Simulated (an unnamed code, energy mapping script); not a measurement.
# Spin model of FeCl3 monolayer from collinear orders (0.1 electrons a magnetic atom)

Aim: the exchange couplings of FeCl3 monolayer from the energies of a few collinear orders, and the ordering temperature that they give.

Calculated with the unnamed code; PBE with U = 3.82 eV on Fe d, ortho-atomic projectors; plane waves, U on orthogonalised atomic orbitals unless named otherwise, collinear spin, no spin–orbit coupling.

In doubt: warnings of the run leave room for a lower electronic state (step 2), so energies may not be the lowest and differences between runs may mislead.

### Step 1. The structure

The cell holds 8 atoms: 2 Fe and 6 Cl. Its edges and angles: a = 6.100 Å, b = 6.100 Å, c = 17.727 Å, α = 90.0°, β = 90.0°, γ = 120.0°. It derives from FeCl3. one layer cut from the bulk crystal, unrelaxed, 15 A of vacuum. Vacuum lies along c.

The cell comes from a database of computed structures, and need not be the one that the compound takes in experiment.

This cell differs from the given one by: 0.1 electrons a magnetic atom. The charge is balanced by a uniform background.

The U corrects the self-interaction that lets semilocal functionals spread d and f electrons too far. Its value here is typed, not computed.

### Step 2. A run to fix the orbital filling

A corrected shell can settle in several orbital fillings. One parallel run, with an occupation width a fifth wider than the orders use, therefore is to supply the occupation matrices. All orders start from them.

input.yaml reads:

```yaml
crystal:
  lattice:
    - [6.100388011, 0.0, 0.0]
    - [-3.050194006, 5.28309099, 0.0]
    - [0.0, 0.0, 17.726677]
  atoms:
    - { symbol: Fe, position: [0.666667, 0.333333, 0.499727], spin: 4.0 }
    - { symbol: Cl, position: [0.359889, 0.9998, 0.576909] }
    - { symbol: Cl, position: [0.0002, 0.360088, 0.576909] }
    - { symbol: Cl, position: [0.639912, 0.640111, 0.576909] }
    - { symbol: Cl, position: [0.999809333, 0.641586667, 0.423091] }
    - { symbol: Cl, position: [0.641778333, 0.000190667, 0.423091] }
    - { symbol: Cl, position: [0.358413333, 0.358221667, 0.423091] }
    - { symbol: Fe, position: [0.333333667, 0.666666333, 0.499892], spin: 4.0 }
magnetization:
  spin_polarized: true
total_charge: -0.2
kpoints:
  mp_grid: { grid: [6, 6, 1] }
hamiltonian:
  xc: pbe
  hubbard:
    sites: [{ species: Fe, l: d, u_eff: 3.82 }]
    projectors: ortho-atomic
scf:
  occupations: { method: fermi_dirac, width: 0.084 }
output:
  eigenvalues: true
```

Launch:

```bash
$ dft run input.yaml --threads 4 --pin off --max-ram 8192MiB --backend cpu --events-out ev --progress --plain --runs-dir out
```

Numbers of over 12 decimals in the logs are rounded to 6 here.

Output:

```text
Engine: dft, aarch64-unknown-linux-gnu
Pseudopotentials: kind: paw
Pseudopotential: Fe, paw, valence charge 16, recommended cutoff 420 eV (normal), Fe.paw
Pseudopotential: Cl, paw, valence charge 7, recommended cutoff 420 eV (normal), Cl.paw
Functional definition: PBE
  parameter kappa = 0.804
  parameter beta = 0.066725
  exchange = pbe_x(kappa = kappa, mu = beta*pi^2/3)
  correlation = pbe_c(beta = beta)
Crystal: 8 atoms, lattice volume = 571.311 Å³
Basis set: ecut = 420 eV, 11153 PW (Γ)
Bands: 50, of which v1, the nominal top of the filled ones, is band 37 counted from 1 (36 counted from 0)
Symmetry: 3 space group operations
Space group: P3 (ITA 143), of the structure as read, at distance tolerance 8.3e-5 Å
Magnetic group: BNS 143.1 (UNI 1231), of the structure as read, at distance tolerance 8.3e-5 Å
k-points: 8 of 36 (time reversal used)
Non-local potential: Fe, projectors of the file, l = 0: 3, l = 1: 2, l = 2: 3, l = 3: 1
Non-local potential: Cl, projectors of the file, l = 0: 2, l = 1: 2, l = 2: 2
PAW form: soft (Blöchl's): semilocal exchange-correlation on the pseudo side does not see the compensation charge
PAW one-centre angular grid: Fe, 590 points (default); XC on 64 Gauss nodes
PAW one-centre angular grid: Cl, 110 points (default); XC on 64 Gauss nodes
Initial density: superposition of atomic densities (neutral atoms scaled as one to the charged cell's electrons: chi_scale 0, normalization atom)
Starting moments: Σ|m| = 8 μB on 2 of 8 sites
Initial wavefunctions: pseudopotential atomic-orbital guess
Functional: x = pbe(κ = 0.804, μ = 0.219515), c = pbe(β = 0.066725)
SCF iter   1: F=—  HF=-15443.018651 eV  |F-HF|=—  |Δ(HF+E_count)|=         —  Δρ=3.63e-2 (↑1.05e-2 ↓3.63e-2)  dr2=1.39e1  dr2_m=1.60e0  M=9.800 μB ∫|m|=9.813 μB  β_m=1.00  ethr=3.10e-3  ⟨swp⟩=9.3  Hψ=3461  notcnv=0
preconditioner: auto → Resta (q_TF=auto, 1.942 Å⁻¹)  ε∞=2.2  [insulator: Δε(μ)=2.713 eV  Ē_g=10.891 eV  σ=0.084 eV  W_gap=0.86  n_scr=64 (ndim 8)  ℏωp=11.9 eV  f_vac=0.656  D(μ)=2.15/eV (n_scr^D=4)  ε∞_Penn≈2.2  vacuum switching on, ρ_ref=8.6e-3 e/Å³]
spin=Collinear: Resta preconditioning applied to the charge; magnetization (m = ρ↑ − ρ↓) channel mixes plain (no charge-response kernel on spin).
SCF iter   2: F=—  HF=-15440.123909 eV  |F-HF|=—  |Δ(HF+E_count)|=    2.89e0  Δρ=7.68e-3 (↑7.28e-3 ↓7.68e-3)  dr2=4.43e-1  dr2_m=1.21e-1  M=9.800 μB ∫|m|=9.814 μB  β_m=0.30  ethr=3.10e-3  ⟨swp⟩=3.2  Hψ=1778  notcnv=0  defer=48
SCF iter   3: F=—  HF=-15440.537375 eV  |F-HF|=—  |Δ(HF+E_count)|=   4.13e-1  Δρ=5.26e-3 (↑5.26e-3 ↓5.26e-3)  dr2=2.01e-1  dr2_m=7.47e-2  M=9.800 μB ∫|m|=9.816 μB  β_m=0.30  ethr=5.97e-4  ⟨swp⟩=2.5  Hψ=1464  notcnv=0  defer=48
[...]
Symmetry: 1 space group operations
k-points: 20 of 36 (time reversal used)
[...]
spin=Collinear: Resta preconditioning applied to the charge; magnetization (m = ρ↑ − ρ↓) channel mixes plain (no charge-response kernel on spin).
[...]
SCF 3 converged in 8 iterations: F = -15441.145229 eV  dr2 = 1.60e-8
[...]
spin=Collinear: Resta preconditioning applied to the charge; magnetization (m = ρ↑ − ρ↓) channel mixes plain (no charge-response kernel on spin).
[...]
SCF 4 converged in 2 iterations: F = -15441.145229 eV  dr2 = 1.80e-9
WARN: The SCF behind a search for a lower state had not converged behind 34 iterations. Another took its place, and the run ends on its state or on one found behind it. That no lower state lies beside that one is not known: compare its free energy with those of runs from other starting moments or densities.
SCF converged after 2 iterations
Stability not told: the SCF's own minimisation came to no verdict on its close; the lowest value that the minimisation read is 1.4e-2 (residual 1.0e-2): no lower mode is shown, and none is ruled out
Magnetization: 9.8000 μB (42.0000 up, 32.2000 down)
Absolute magnetization: 9.8261 μB (∫|ρ↑−ρ↓|, with the PAW one-centre terms)
Spin contamination: 0.0118 ħ² per cell (⟨S²⟩ above its minimum at these occupations)
Per-site moments (μB) at R_I (Å): [(3.945841, 0.983987), (0.207066, 0.984049), (0.208767, 0.984049), (0.207990, 0.984049), (0.206897, 0.983987), (0.206052, 0.983987), (0.207679, 0.983987), (3.895426, 0.984049)]
Free energy (F): -15441.145229 eV
Harris-Foulkes:  -15441.145229 eV  (|F-HF|=1.73e-9)
Internal energy: -15441.103524 eV  (E = F + TS)
E sigma→0 (E₀):  -15441.124376 eV
Entropy (-TS):   -0.041705 eV (-5.213 meV/atom)
Fermi energy:    -2.100900 eV
--- Per-component energies (eV) ---
  E_band       = -1548.877452
  E_kinetic    = 1636.814257
  E_local      = -35977.983400  (includes V_loc(G=0)·N_el)
  E_nonlocal   = 624.026002
  E_hartree    = 16895.056320
  E_xc         = -870.865189
  E_vxc        = -1025.269210  (∫ρ·V_xc dr)
  E_hubbard    = 2.867193  (on-site DFT+U / exact-exchange correction)
  E_vhub       = -17.385455  (the Hubbard potential's part of the band-sum identity)
  E_paw        = -6690.545042  (= ΣΔE_a)
  E_vpaw       = -579.193415  (= ΣTr[D̂ρ^β])
  E_aug_tail   = 0.002286  (compensation charges beyond the density's cutoff)
  E_ewald      = 8939.524049
  E_smearing   = -0.041705  (= −TS)
  E_closure    = 0.000000  (closes the sum)
  E_deformation_potential = -0.689850  (in the stress; not in F)
  Σ components = -15441.145229   (vs F -15441.145229, Δ=0.00e0)
--- Band table (eV; the first three rows and the last of 40) ---
  k-point 0 ↑: bands = [... 33 lower, -4.5085, -4.3241, -4.3191, -4.0162, -4.0112, -3.7318, -3.7316, -3.3909, ... 9 higher]
  k-point 1 ↑: bands = [... 33 lower, -4.4837, -4.3679, -4.2834, -4.2003, -4.0318, -3.7666, -3.7526, -3.5173, ... 9 higher]
  k-point 2 ↑: bands = [... 33 lower, -4.5884, -4.5328, -4.3759, -4.2522, -4.0165, -3.7803, -3.7465, -3.6169, ... 9 higher]
  k-point 19 ↓: bands = [... 33 lower, -1.5904, -1.5045, -1.3890, -1.3184, -1.3013, -1.0665, -1.0193, -0.8556, ... 9 higher]
Occupation matrices written to <dir>
```

It took 5.6 min on 4 threads of Arm Neoverse V1, shared host; peak memory 2.5 GiB.

In the SCF lines HF is the Harris–Foulkes energy and dr2 the Hartree energy of the density residual, in eV; the loop may stop once dr2 is under the threshold and the program's other checks hold. Hψ counts applications of the Hamiltonian.

Numbers from this step:

| Item | Value |
| --- | --- |
| final state | ferromagnetic |
| electrons in the corrected shells | 6.031, 6.073 e |
| largest moment | 3.946 μB |

### Step 3. Order 1: parallel, cell A of 8 atoms

Each cell gets its own parallel run on the same mesh, so that most of the mesh error cancels in the differences.

input.yaml, the sections that differ from step 2:

```yaml
hamiltonian:
  xc: pbe
  hubbard:
    sites:
      - { species: Fe, l: d, u_eff: 3.82 }
      - { site: 0, l: d, u_eff: 3.82, starting_ns: [{ spin: up, occupation_matrix: fe1_major }, { spin: down, occupation_matrix: fe1_minor }] }
      - { site: 7, l: d, u_eff: 3.82, starting_ns: [{ spin: up, occupation_matrix: fe8_major }, { spin: down, occupation_matrix: fe8_minor }] }
    projectors: ortho-atomic
    occupation_matrices:
      fe1_major:
        matrix:
          - [0.998, 0.0, 0.0, 0.0, 0.0]
          - [0.0, 0.997, 0.0, 0.001, 0.0]
          - [0.0, 0.0, 0.997, 0.0, -0.001]
          - [0.0, 0.001, 0.0, 0.998, 0.0]
          - [0.0, 0.0, -0.001, 0.0, 0.998]
      fe1_minor:
        matrix:
          - [0.078, 0.001, 0.0, -0.006, 0.0]
          - [0.001, 0.296, 0.0, -0.144, -0.001]
          - [0.0, 0.0, 0.296, -0.001, 0.147]
          - [-0.006, -0.144, -0.001, 0.187, 0.0]
          - [0.0, -0.001, 0.147, 0.0, 0.186]
      fe8_major:
        matrix:
          - [0.998, 0.0, 0.0, 0.0, 0.0]
          - [0.0, 0.997, 0.0, 0.001, 0.0]
          - [0.0, 0.0, 0.997, 0.0, -0.001]
          - [0.0, 0.001, 0.0, 0.998, 0.0]
          - [0.0, 0.0, -0.001, 0.0, 0.998]
      fe8_minor:
        matrix:
          - [0.072, -0.037, 0.0, -0.021, 0.0]
          - [-0.037, 0.355, 0.0, -0.026, 0.002]
          - [0.0, 0.0, 0.257, 0.002, 0.117]
          - [-0.021, -0.026, 0.002, 0.251, 0.001]
          - [0.0, 0.002, 0.117, 0.001, 0.151]
scf:
  occupations: { method: fermi_dirac, width: 0.07 }
# crystal, magnetization, total_charge, kpoints, output: as in step 2
```

Output:

```text
Warning: crystal.symmetry: narrowed to the stabiliser of the occupation matrices — unitary ops 3 → 1; lowered by the specified shells (site 0, l: d), (site 7, l: d); largest admitted image defect 4.4e-16, smallest excluded 7.4e-2 — at a splitting's scale: the group the occupation matrices' own texture admits
[...]
Crystal: 8 atoms, lattice volume = 571.311 Å³
Basis set: ecut = 420 eV, 11153 PW (Γ)
Bands: 50, of which v1, the nominal top of the filled ones, is band 37 counted from 1 (36 counted from 0)
Symmetry: 1 space group operations
k-points: 20 of 36 (time reversal used)
[...]
Starting moments: Σ|m| = 8 μB on 2 of 8 sites
[...]
SCF iter   1: F=—  HF=-15442.906206 eV  |F-HF|=—  |Δ(HF+E_count)|=         —  Δρ=3.49e-2 (↑1.05e-2 ↓3.49e-2)  dr2=1.29e1  dr2_m=1.48e0  M=9.800 μB ∫|m|=9.813 μB  β_m=1.00  ethr=3.10e-3  ⟨swp⟩=9.4  Hψ=8681  notcnv=0
[...]
SCF iter  19: F=-15441.138413 eV  HF=-15441.138413 eV  |F-HF|=4.83e-8  |Δ(HF+E_count)|=   8.36e-7  Δρ=2.48e-6 (↑9.01e-7 ↓2.48e-6)  dr2=6.65e-8  dr2_m=5.41e-9  M=9.800 μB ∫|m|=9.826 μB  ethr=7.00e-11  ⟨swp⟩=4.8  Hψ=6491  notcnv=0
SCF 1 converged in 19 iterations: F = -15441.138413 eV  dr2 = 6.65e-8
[...]
SCF converged after 19 iterations
Magnetization: 9.8000 μB (42.0000 up, 32.2000 down)
Absolute magnetization: 9.8261 μB (∫|ρ↑−ρ↓|, with the PAW one-centre terms)
[...]
Per-site moments (μB) at R_I (Å): [(3.946268, 0.983987), (0.207090, 0.984049), (0.208830, 0.984049), (0.208043, 0.984049), (0.206923, 0.983987), (0.206078, 0.983987), (0.207731, 0.983987), (3.894819, 0.984049)]
Free energy (F): -15441.138413 eV
[...]
Internal energy: -15441.104978 eV  (E = F + TS)
E sigma→0 (E₀):  -15441.121695 eV
Entropy (-TS):   -0.033435 eV (-4.179 meV/atom)
Fermi energy:    -2.086582 eV
[...]
--- Specified on-site occupations, and those of the state reported ---
  electrons in the specified blocks: 12.1050 specified, 12.1049 found
  site 7 (l=d) ↓: largest change of an orbital's occupation 0.0039; electrons 1.0860 specified, 1.0857 found; spectral distance 0.0026
[...]
site 7 (l=d) ↑: largest change of an orbital's occupation 0.0004; electrons 4.9880 specified, 4.9881 found; spectral distance 0.0004
[...]
--- Band table (eV; the first three rows and the last of 40) ---
  k-point 0 ↑: bands = [... 33 lower, -4.5086, -4.3242, -4.3192, -4.0164, -4.0112, -3.7320, -3.7316, -3.3909, ... 9 higher]
  k-point 1 ↑: bands = [... 33 lower, -4.4838, -4.3679, -4.2835, -4.2004, -4.0320, -3.7665, -3.7528, -3.5173, ... 9 higher]
  k-point 2 ↑: bands = [... 33 lower, -4.5886, -4.5329, -4.3760, -4.2522, -4.0166, -3.7804, -3.7469, -3.6168, ... 9 higher]
  k-point 19 ↓: bands = [... 33 lower, -1.5901, -1.5055, -1.3912, -1.3199, -1.3013, -1.0657, -1.0192, -0.8534, ... 9 higher]
Occupation matrices written to <dir>
```

Wall time 52 s (4 threads); peak memory 1.5 GiB.

Spin moment in the sphere by atom:

```tsv
atom	spin moment in the sphere (μB)
Fe1	3.95
Cl2	0.21
Cl3	0.21
Cl4	0.21
Cl5	0.21
Cl6	0.21
Cl7	0.21
Fe8	3.89
```

The run ends ferromagnetic.

### Step 4. Order 2: compensated +−, cell A of 8 atoms

This order reverses 3 of the 3 neighbours at 3.52 Å and 0 of the 6 neighbours at 6.10 Å, counted for an average magnetic atom.

Edit input.yaml of step 3 so:

```diff
@@ -13,3 +13,3 @@
     - { symbol: Cl, position: [0.358413333, 0.358221667, 0.423091] }
-    - { symbol: Fe, position: [0.333333667, 0.666666333, 0.499892], spin: 4.0 }
+    - { symbol: Fe, position: [0.333333667, 0.666666333, 0.499892], spin: -4.0 }
 magnetization:
@@ -25,3 +25,3 @@
       - { site: 0, l: d, u_eff: 3.82, starting_ns: [{ spin: up, occupation_matrix: fe1_major }, { spin: down, occupation_matrix: fe1_minor }] }
-      - { site: 7, l: d, u_eff: 3.82, starting_ns: [{ spin: up, occupation_matrix: fe8_major }, { spin: down, occupation_matrix: fe8_minor }] }
+      - { site: 7, l: d, u_eff: 3.82, starting_ns: [{ spin: up, occupation_matrix: fe8_minor }, { spin: down, occupation_matrix: fe8_major }] }
     projectors: ortho-atomic
```

Output:

```text
[...]
Crystal: 8 atoms, lattice volume = 571.311 Å³
Basis set: ecut = 420 eV, 11153 PW (Γ)
Bands: 50, of which v1, the nominal top of the filled ones, is band 37 counted from 1 (36 counted from 0)
Symmetry: 1 space group operations
k-points: 20 of 36 (time reversal used)
[...]
Starting moments: Σ|m| = 8 μB on 2 of 8 sites
[...]
SCF iter   1: F=—  HF=-15442.918747 eV  |F-HF|=—  |Δ(HF+E_count)|=         —  Δρ=2.77e-2 (↑2.31e-2 ↓2.77e-2)  dr2=1.27e1  dr2_m=1.42e0  M=0.200 μB ∫|m|=9.191 μB  β_m=1.00  ethr=3.10e-3  ⟨swp⟩=7.4  Hψ=8458  notcnv=0  defer=26
[...]
SCF iter  19: F=-15441.138912 eV  HF=-15441.138912 eV  |F-HF|=6.16e-8  |Δ(HF+E_count)|=   1.54e-7  Δρ=2.28e-6 (↑2.28e-6 ↓1.10e-6)  dr2=8.87e-8  dr2_m=6.35e-9  M=0.199 μB ∫|m|=8.843 μB  ethr=1.35e-10  ⟨swp⟩=15.8  Hψ=8054  notcnv=0
SCF 1 converged in 19 iterations: F = -15441.138912 eV  dr2 = 8.87e-8
[...]
SCF converged after 19 iterations
Magnetization: 0.1994 μB (37.1997 up, 37.0003 down)
Absolute magnetization: 8.8391 μB (∫|ρ↑−ρ↓|, with the PAW one-centre terms)
[...]
Per-site moments (μB) at R_I (Å): [(3.945112, 0.983987), (0.018053, 0.984049), (0.015937, 0.984049), (0.015968, 0.984049), (0.017289, 0.983987), (0.019272, 0.983987), (0.017161, 0.983987), (-3.880784, 0.984049)]
Free energy (F): -15441.138912 eV
[...]
Internal energy: -15441.105641 eV  (E = F + TS)
E sigma→0 (E₀):  -15441.122276 eV
Entropy (-TS):   -0.033271 eV (-4.159 meV/atom)
Fermi energy:    -2.120930 eV
[...]
--- Specified on-site occupations, and those of the state reported ---
  electrons in the specified blocks: 12.1050 specified, 12.1053 found
[...]
--- Band table (eV; the first three rows and the last of 40) ---
  k-point 0 ↑: bands = [... 33 lower, -3.9547, -3.9313, -3.5563, -3.5499, -2.0183, -1.1989, -1.1686, -0.8667, ... 9 higher]
  k-point 1 ↑: bands = [... 33 lower, -4.1610, -3.9777, -3.6024, -3.5841, -2.0387, -1.1653, -1.1384, -0.8724, ... 9 higher]
  k-point 2 ↑: bands = [... 33 lower, -4.1087, -3.9479, -3.6543, -3.6488, -2.0898, -1.0936, -1.0907, -0.8987, ... 9 higher]
  k-point 19 ↓: bands = [... 33 lower, -4.1007, -3.9059, -3.6217, -3.5406, -1.5173, -1.5109, -1.4300, -1.3224, ... 9 higher]
Occupation matrices written to <dir>
```

Run time: 55 s. Hardware: 4 threads; peak memory 1.5 GiB.

Spin moment in the sphere by atom:

```tsv
atom	spin moment in the sphere (μB)
Fe1	3.95
Cl2	0.02
Cl3	0.02
Cl4	0.02
Cl5	0.02
Cl6	0.02
Cl7	0.02
Fe8	-3.88
```

The run ends ferrimagnetic, 0.29 meV a magnetic atom below the parallel order of its cell (energies taken at zero occupation width, not the printed F).

[end of part 1 of 2]

[Logs and program files are shortened in this print: banners, set-up blocks, solver, clock and traceback lines can be left out without a mark of their own.]

[Logs are printed without paths, hosts, clocks, repeated set-up lines and the standing remarks that a program may print on its own settings, such as how far it seeks lower states.]

[Hosts, paths, dates, database ids (printed as entryN), source tags and the programs' standing remarks are cut or masked in the printed files.]

[Where a cell is said to come from a database of computed structures, the database is the Materials Project.]
